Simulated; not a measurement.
# Sc2Si2O7 (C2/m): V_O (site 1), q = +1, part 2 of 2

How does the lattice of Sc2Si2O7 (C2/m) respond to V_O (site 1) at charge +1, and which states lie at the filling edge? The model is a cell of 88 host atoms with 1 O taken out.

Plane-wave PAW DFT, PBEsol; relaxation and single points of a defect supercell at fixed charge in a uniform background.

So far: The structure; Relaxation, PBEsol.

### Step 3. Single point

Level of this step: plane-wave PAW DFT, PBEsol; single point of a charged defect supercell on the structure relaxed with PBEsol.

This run also reports how far each state near the gap is spread, and the spin density at the nuclei.

qp1_M1.point/input.yaml

```yaml
crystal:
  checkpoint: "../qp1_M1.relax.run"
  host: checkpoint
total_charge: 1
basis:
  ecutwfc: 420
  xc_grid: 2
hamiltonian:
  xc: pbesol
kpoints:
  mp_grid: { grid: [1, 1, 1] }
magnetization:
  spin_polarized: true
  initial_magnetization: 1
  spin_locking: { lock_magnetization: hard }
scf:
  occupations: { method: fermi_dirac, width: 0.01 }
  max_iter: 100
output:
  forces: true
  eigenvalues: true
  charged_corrections:
    epsilon: [[3.73, 0.0, 0.05], [0.0, 3.63, 0.0], [0.05, 0.0, 3.43]]
    static_epsilon: [[12.14, 0.0, -0.56], [0.0, 10.01, 0.0], [-0.56, 0.0, 9.26]]
    defect_position: [0.53924, 0.696638, 0.606704]
  eigenstates: { localisation: true }
  populations: true
  efg: {}
  band_densities: [{ bands: [v1, v1] }, { bands: [c1, c1] }]
  write_density: true
  write_potential: true
  volumetric_format: npy
  elf: true
checkpoint:
  read: "../qp1_M1.relax.run"
  write: "../qp1_M1.point.run"
  compress: false
  write_wavefunctions: false
  write_every: 100000
```

On the command line:

```bash
dft run input.yaml --threads 4 --pin off --max-ram 6594MiB --backend cpu --events-out ev --progress --plain --runs-dir out
```

Numbers of over 12 decimals in the logs are rounded to 6 here.

The program printed:

```text
[...]
crystal.checkpoint: the structure is that of <dir>, a `relax` run, at its step 6: its result, under pbesol at a charge of 1 e; 87 atoms read, 0 with a starting moment; crystal.structure_sha256 for this input is
[...]
Crystal: 87 atoms, lattice volume = 1007.894 Å³
Basis set: ecut = 420 eV, 19713 PW (Γ), exchange–correlation on 144×144×128 points (8 copies of the dense FFT grid, shifted against one another)
Bands: 372, of which v1, the nominal top of the filled ones, is band 285 counted from 1 (284 counted from 0)
Symmetry: 1 space group operations
[...]
k-points: 1
[...]
Stability of the state it starts from, as read at its close in the collinear treatment: not read negative (Ritz values of 1 − χ₀K, real part plus size of imaginary part, from 1.1 to 1.5, by its mixing steps under no symmetry); [...]
Starting moments: Σ|m| = 1 μB on 87 of 87 sites; this step starts from the density that it was given
[...]
iter 1 solved again at ethr=1.07e-11 eV; its pass at ethr=3.10e-3 eV (dr2=6.08e-8 eV) is discarded
[...]
SCF iter   2: F=-74719.212664 eV  HF=-74719.212664 eV  |F-HF|=1.13e-8  |Δ(HF+E_count)|=   2.47e-9  Δρ=7.99e-7 (↑7.68e-7 ↓7.99e-7)  dr2=2.68e-8  dr2_m=1.34e-10  M=1.000 μB ∫|m|=1.033 μB  ethr=1.06e-11  ⟨swp⟩=6.5  Hψ=3232  notcnv=0
SCF 1 converged in 2 iterations: F = -74719.212664 eV  dr2 = 2.68e-8
[...]
SCF converged after 2 iterations
Magnetization: 1.0000 μB (285.0000 up, 284.0000 down)
Absolute magnetization: 1.0368 μB (∫|ρ↑−ρ↓|, with the PAW one-centre terms)
[...]
Per-site moments (μB) at R_I (Å): [(1.9700670946703305e-5, 0.854803), (0.000409699, 0.850309), (1.2156663088352098e-5, 0.667624), [... 84 left out ...]
Free energy (F): -74719.212664 eV
[...]
Internal energy: -74719.212664 eV  (E = F + TS)
E sigma→0 (E₀):  -74719.212664 eV
Fermi energy:    8.333270 (↑ 9.039779, ↓ 7.550888) eV
[...]
--- Forces (eV/Å), atoms counted from 1 ---
  atom   1  Sc    -0.00056464     0.00013765     0.00309333
  atom   2  Sc     0.00087648    -0.00059161    -0.00098404
  [... 24 atoms left out ...]
  atom  27  O      0.00241959     0.00056353     0.00171280
  [... 7 atoms left out ...]
  atom  35  Sc     0.00390932    -0.00179688    -0.00415620
  [... 2 atoms left out ...]
  atom  38  O     -0.00059588     0.00321185    -0.00351161
  [... 38 atoms left out ...]
  atom  77  O     -0.00179251    -0.00188216    -0.00248791
  atom  78  Sc    -0.00164450    -0.00846909    -0.00043241
  [... 1 atom left out ...]
  atom  80  Si    -0.00102213    -0.01334824     0.00358631
  [... 2 atoms left out ...]
  atom  83  O      0.00348249     0.00221025    -0.00597669
  [... 1 atom left out ...]
  atom  85  O      0.00040787     0.00528447    -0.00199391
  atom  86  O      0.00069250     0.00265598    -0.00091953
  atom  87  O      0.00397162     0.00418905     0.00334222
  max |Σ_I F_I| component: 4.43e-5 eV/Å
--- PAW observables at the nuclei: V_zz in 10²¹ V/m², potentials from the cell's mean, atoms counted from 1 ---
  [... 52 lines on atoms farther from the defect left out ...]
  atom  27  O  V_zz =    +5.512978   η = 0.4302   by run symmetry: allowed
            electrostatic potential = -622.003139 V   contact ρ = 2141.999012 e/Å³   contact ρ_s (e/Å³): all electrons +0.120191, valence +0.125746
  [... 14 lines on atoms farther from the defect left out ...]
  atom  35  Sc V_zz =    +6.180939   η = 0.9165   by run symmetry: allowed
[...]
atom  38  O  V_zz =    +4.437542   η = 0.1422   by run symmetry: allowed
[...]
atom  77  O  V_zz =    +5.321035   η = 0.6584   by run symmetry: allowed
[...]
atom  78  Sc V_zz =    +6.267652   η = 0.4902   by run symmetry: allowed
[...]
atom  80  Si V_zz =    -3.271223   η = 0.8927   by run symmetry: allowed
[...]
atom  83  O  V_zz =    +4.984250   η = 0.0467   by run symmetry: allowed
[...]
atom  85  O  V_zz =    +9.297829   η = 0.3106   by run symmetry: allowed
[...]
atom  86  O  V_zz =    +5.063725   η = 0.5549   by run symmetry: allowed
[...]
atom  87  O  V_zz =    +5.842542   η = 0.9336   by run symmetry: allowed
[...]
F Makov-Payne    = n/a  (the rows are of the electrons' constant alone; dft place-levels tells what screens the charge)
[...]
--- Band table (eV) ---
[...]
--- Löwdin populations: 87 sites ---
  site symbol       q [e]    m [muB]
     0     Sc      9.6953     0.0004
     1     Sc      9.7007     0.0012
  [... 24 atoms left out ...]
    26      O      6.7583     0.0039
  [... 7 atoms left out ...]
    34     Sc      9.7422     0.1055
  [... 2 atoms left out ...]
    37      O      6.7584     0.0058
  [... 38 atoms left out ...]
    76      O      6.7382     0.0010
    77     Sc      9.7290     0.0553
  [... 1 atom left out ...]
    79     Si      2.6848     0.5099
  [... 2 atoms left out ...]
    82      O      6.7402     0.0525
  [... 1 atom left out ...]
    84      O      6.7658     0.0572
    85      O      6.7281     0.0398
    86      O      6.7258     0.0314
  spilling = 0.007965 (of n_electrons = 569.000000)
--- Band densities, each state counted as filled ---
  window                                       electrons  max residual (eV)  cut levels
  bands: [v1, v1]                    1.000000 + 1.000000             7.4e-5           0
  bands: [c1, c1]                    1.000000 + 1.000000             1.4e-5           0
```

Elapsed: 27 s, on 4 threads of Arm Neoverse V2, shared host; peak memory 2.1 GiB.

From eigenstates.tsv, first k-point; energies on the run's zero. The participation number counts the atoms that a state is spread over, of 87; bands count from 0.

```
spin  band  energy (eV)  occupation  participation  largest share on  share
down   278        5.895        1.00           15.0               O10   0.15
down   279        5.923        1.00           26.1                O9   0.10
down   280        5.952        1.00           37.4               O50   0.05
down   281        5.969        1.00           18.3               O44   0.11
down   282        5.970        1.00           25.9               O64   0.10
down   283        6.065        1.00           30.1               O65   0.07
down   284        9.037        0.00            5.5              Si80   0.38
down   285       10.470        0.00           17.5              Sc35   0.16
down   286       10.687        0.00            7.7              Sc35   0.30
down   287       10.843        0.00           15.4              Sc78   0.16
down   288       10.943        0.00           13.4              Sc35   0.21
  up   279        5.918        1.00           24.1                O9   0.11
  up   280        5.949        1.00           37.0               O50   0.05
  up   281        5.967        1.00           17.2               O66   0.12
  up   282        5.969        1.00           28.5               O42   0.08
  up   283        6.062        1.00           29.3               O65   0.07
  up   284        7.630        1.00            4.8              Si80   0.42
  up   285       10.450        0.00           12.7              Sc35   0.23
  up   286       10.627        0.00            8.5              Sc35   0.26
  up   287       10.815        0.00            3.8              Sc35   0.49
  up   288       10.840        0.00           17.4              Sc78   0.14
  up   289       10.936        0.00           14.8              Sc57   0.14
```

Under PBEsol at the zone centre alone, the highest filled state is spin up, spread over 5 of 87 atoms, and the lowest empty one, 1.41 eV above it, is spin down, spread over 6 of 87 atoms.

Löwdin populations of the atoms near the centre, and their excess over far atoms of the same element, which can also hold differences between inequivalent host sites (the log counts sites from 0):

```
atom  distance from the centre (Å)  electrons  excess
Si80                          1.66      2.685   0.335
Sc35                          2.22      9.742   0.046
Sc78                          2.39      9.729   0.033
 O27                          2.41      6.758   0.008
 O85                          2.50      6.766   0.015
 O86                          2.55      6.728  -0.023
 O83                          2.67      6.740  -0.010
 O87                          2.77      6.726  -0.025
```

The largest moments in the atoms' spheres: Si80 0.06, O85 0.05, O83 0.04, O86 0.04, O87 0.03, Sc35 0.02 μB.

Isotropic hyperfine couplings from the contact spin densities (Fermi contact term with core polarisation, no dipolar part), the largest:

```
atom  isotope  distance from the centre (Å)  contact spin density (e/Å³)  A (MHz)
Si80     29Si                          1.66                         4.74   -624.9
 O85      17O                          2.50                        0.883    -79.3
Sc35     45Sc                          2.22                        0.313     50.4
 O83      17O                          2.67                        0.310    -27.9
 O87      17O                          2.77                        0.307    -27.6
 O86      17O                          2.55                        0.275    -24.7
Si15     29Si                          4.02                        0.148    -19.5
Sc68     45Sc                          4.78                       0.0836     13.5
Sc78     45Sc                          2.39                       0.0681     11.0
 O27      17O                          2.41                        0.120    -10.8
```

Spin density in the ac plane at fractional y = 0.698, through the centre, with atoms of Sc and O within 0.45 Å of it.

Ten even steps from '0' (0.00 e/Å³) to '9' (0.18 e/Å³), each cell a mean:
```
000000000000000000000000000000
000000000000000000000010000000
000000000000000000001110000000
000000000000000000015200000000
000000000000000000001100000000
000000000000000012210000000000
000000000000000246741000000000
000000000000001369962000000000
000000000000012368851000000000
000000000000012345420000000000
000000000000011222210000000000
000000000000001111000000000000
000000000000000000000000000000
000000000000000000000000000000
000000000000000000000000000000
000000000000000000000000000000
000000000000000000000000000000
000000000000000000000000000000
000000000000000000000000000000
000000000000000000000000000000
000000000000000000000000000000
000000000000000000000000000000
000000000000000000000000000000
000000000000000000000000000000
```
Columns run along a (10.7 Å), rows up along c (9.4 Å). Atoms in or near the plane, at fractional coordinates: Sc at (0.35, 0.00), O at (0.04, 0.11), O at (0.20, 0.36), O at (0.04, 0.61), O at (0.20, 0.86), Sc at (0.85, 0.00), O at (0.54, 0.11), O at (0.70, 0.36), Sc at (0.84, 0.50), O at (0.70, 0.86).

ELF in the ac plane at fractional y = 0.698, through the centre, with atoms of Sc and O within 0.45 Å of it. It is the smooth field of the valence electrons, not physical close to the nuclei.

Values, 13 rows by 16 columns, each cell a mean:
```
0.11 0.09 0.43 0.64 0.31 0.50 0.38 0.13 0.10 0.09 0.46 0.65 0.32 0.48 0.38 0.12
0.09 0.27 0.75 0.59 0.66 0.10 0.36 0.50 0.11 0.27 0.75 0.59 0.66 0.10 0.35 0.46
0.05 0.26 0.72 0.73 0.42 0.06 0.27 0.25 0.07 0.31 0.71 0.71 0.40 0.06 0.26 0.20
0.44 0.47 0.31 0.23 0.10 0.08 0.04 0.09 0.49 0.72 0.50 0.24 0.10 0.05 0.03 0.15
0.68 0.75 0.34 0.14 0.34 0.20 0.04 0.29 0.92 0.96 0.54 0.21 0.31 0.13 0.06 0.60
0.72 0.72 0.19 0.11 0.20 0.45 0.37 0.14 0.64 0.64 0.18 0.14 0.18 0.48 0.44 0.49
0.38 0.24 0.15 0.25 0.27 0.70 0.47 0.12 0.13 0.09 0.20 0.26 0.22 0.68 0.57 0.14
0.08 0.17 0.71 0.74 0.47 0.21 0.30 0.52 0.17 0.21 0.74 0.74 0.49 0.22 0.25 0.32
0.07 0.31 0.74 0.63 0.61 0.09 0.41 0.44 0.08 0.32 0.74 0.62 0.61 0.09 0.40 0.41
0.13 0.24 0.52 0.51 0.17 0.04 0.07 0.06 0.14 0.25 0.52 0.52 0.16 0.03 0.08 0.06
0.71 0.71 0.31 0.12 0.20 0.17 0.04 0.40 0.72 0.71 0.31 0.12 0.19 0.14 0.04 0.37
0.62 0.71 0.32 0.12 0.27 0.22 0.18 0.59 0.61 0.72 0.30 0.13 0.28 0.22 0.19 0.57
0.73 0.59 0.11 0.06 0.16 0.66 0.61 0.30 0.71 0.56 0.10 0.07 0.16 0.65 0.62 0.30
```
Columns run along a (10.7 Å), rows up along c (9.4 Å). Atoms in or near the plane, at fractional coordinates: Sc at (0.35, 0.00), O at (0.04, 0.11), O at (0.20, 0.36), O at (0.04, 0.61), O at (0.20, 0.86), Sc at (0.85, 0.00), O at (0.54, 0.11), O at (0.70, 0.36), Sc at (0.84, 0.50), O at (0.70, 0.86).

Electrostatic potential energy in the ac plane at fractional y = 0.698, through the centre, with atoms of Sc and O within 0.45 Å of it. With pseudopotentials it is smooth inside the atoms' cores, unlike the true potential.

Ten even steps from '_' (-37 eV) to '@' (13 eV), each cell a mean:
```
@@@@@@@@@@@@@@%%##==..::++##@@@@@@@@@@@@@@@@%%##==..::++##@@
@@@@@@@@@@**++**%%**++**##%%@@@@@@@@@@@@**==**%%##++**##%%@@
@@@@@@@@**..__::##%%%%%%@@@@@@@@@@@@@@**..__::%%%%%%%%@@@@@@
@@@@@@@@++____--%%@@@@@@@@@@@@@@@@@@@@++____--%%@@@@@@@@@@@@
@@@@@@%%##--==##@@@@@@@@@@@@@@@@@@@@%%##====%%@@@@@@@@@@@@@@
@@@@%%##**##%%@@@@@@@@@@@@@@@@@@@@%%##**##%%@@@@@@@@@@@@@@@@
@@@@%%****##%%@@@@@@@@@@@@@@@@@@@@%%**++**%%@@@@@@@@@@@@@@@@
##++**######%%@@@@@@@@@@@@@@@@@@@@%%######%%@@@@@@@@@@@@@@@@
::__..**%%%%@@@@@@@@%%%%%%@@@@@@@@@@%%%%%%@@@@@@@@%%%%%%@@##
____::##@@@@@@@@%%##****##%%@@@@@@@@@@@@@@@@@@%%##****##%%**
==--**@@@@@@@@%%##==::--++##@@@@@@@@@@@@@@@@@@##++::..==####
@@@@@@@@@@@@@@%%**::__..++##@@@@@@@@@@@@@@@@%%**--____--##%%
@@@@@@@@@@@@@@%%**--..--**%%@@@@@@@@@@@@@@@@%%##==..::++##@@
@@@@@@@@@@**++**##**++**%%@@@@@@@@@@@@@@**++**%%**++**##%%@@
@@@@@@@@**..__--%%%%%%%%@@@@@@@@@@@@@@**..__--%%%%%%%%@@@@@@
@@@@@@@@++____--%%@@@@@@@@@@@@@@@@@@@@++____--%%@@@@@@@@@@@@
@@@@@@%%##--==##@@@@@@@@@@@@@@@@@@@@%%##--==##@@@@@@@@@@@@@@
@@@@%%######%%@@@@@@@@@@@@@@@@@@@@%%######%%@@@@@@@@@@@@@@@@
@@@@%%****##%%@@@@@@@@@@@@@@@@@@@@%%****##%%@@@@@@@@@@@@@@@@
%%****######%%@@@@@@@@@@@@@@@@%%++**######%%@@@@@@@@@@@@@@@@
::__..**%%%%@@@@@@@@%%%%%%@@%%::__..**%%%%@@@@@@@@%%%%%%@@%%
..__..##@@@@@@@@%%##****##%%**____..##@@@@@@@@%%##******%%**
==--**@@@@@@@@@@##++::..==##%%==--**@@@@@@@@@@##++::..==##%%
@@@@@@@@@@@@@@%%**--____--**%%@@@@@@@@@@@@@@%%##--____::**%%
```
Columns run along a (10.7 Å; values clipped at the 3rd and 97th percentile), rows up along c (9.4 Å). Atoms in or near the plane, at fractional coordinates: Sc at (0.35, 0.00), O at (0.04, 0.11), O at (0.20, 0.36), O at (0.04, 0.61), O at (0.20, 0.86), Sc at (0.85, 0.00), O at (0.54, 0.11), O at (0.70, 0.36), Sc at (0.84, 0.50), O at (0.70, 0.86).

From the caveats of place-levels on the PBEsol run of this state at the zone centre alone, each cut to its opening words:

- charge +1 (1 μB): how wide its charge is, is not read beside other atoms or cores, and a band state would take no correction
- charge +1 (1 μB): its only k-point is the zone centre, where a defect's energies can be off by tenths of an eV or more
- charge +1 (1 μB): its displacements don't fall off away from the defect: farther atoms stand 0.038 Å off the host's places
- charge +1 (1 μB): flagged: stability check not made

### Step 4. Summary of results

| Property | Result |
| --- | --- |
| charge | +1 |
| total moment | 1.00 μB, locked in the input |
| energy gained in the first finished relaxation of this state as set up | 1.53 eV, from the randomly displaced start |
| largest displacement from the ideal sites | 0.24 Å |
| atoms nearest to the centre | Si 1.66, Sc 2.22, Sc 2.39, O 2.41, O 2.50, O 2.55 Å |
| highest filled state at the first k-point | spin up, spread over 5 of 87 atoms |
| lowest empty state at the first k-point | 1.41 eV above it, spin down, spread over 6 of 87 atoms |
| largest contact hyperfine coupling | -625 MHz (29Si, Si80) |

At charge +1 the cell relaxes by 1.53 eV from its start (a figure that depends in part on that start) in its first finished relaxation; after the last one (PBEsol) atoms stand up to 0.24 Å from the ideal sites; at the first k-point the highest filled state is spread over 5 of 87 atoms and the lowest empty one lies 1.41 eV above it. place-levels (PBEsol) holds charge +1 at 1 μB, and puts (+2/+1) at 3.31 eV (no change of the lowest state) and (+1/0) at 2.01 eV (no change of the lowest state) above the valence top, with a gap of 4.42 eV. The energy fell by 1.530 eV from the randomly displaced start; against the sites as typed, O53 ends farthest off, by 0.24 Å, once the mean shift is taken out. Keep in mind: sampling at the zone centre alone can move energies of charged and open-shell states by tenths of an eV or more in cells of this size; PBEsol makes the gap too small and tends to spread out bound carriers.

[Logs are printed without paths, hosts, clocks, repeated set-up lines and the standing remarks that a program may print on its own settings, such as how far it seeks lower states.]

[Hosts, paths, dates, database ids (printed as entryN), source tags and the programs' standing remarks are cut or masked in the printed files.]

[A defect's name tells the site on which it was built; relaxed atoms can leave that site.]

[For some hosts the program warned that the k-mesh of the response run may be too coarse for force constants and the static dielectric constant; such warnings are not shown here.]
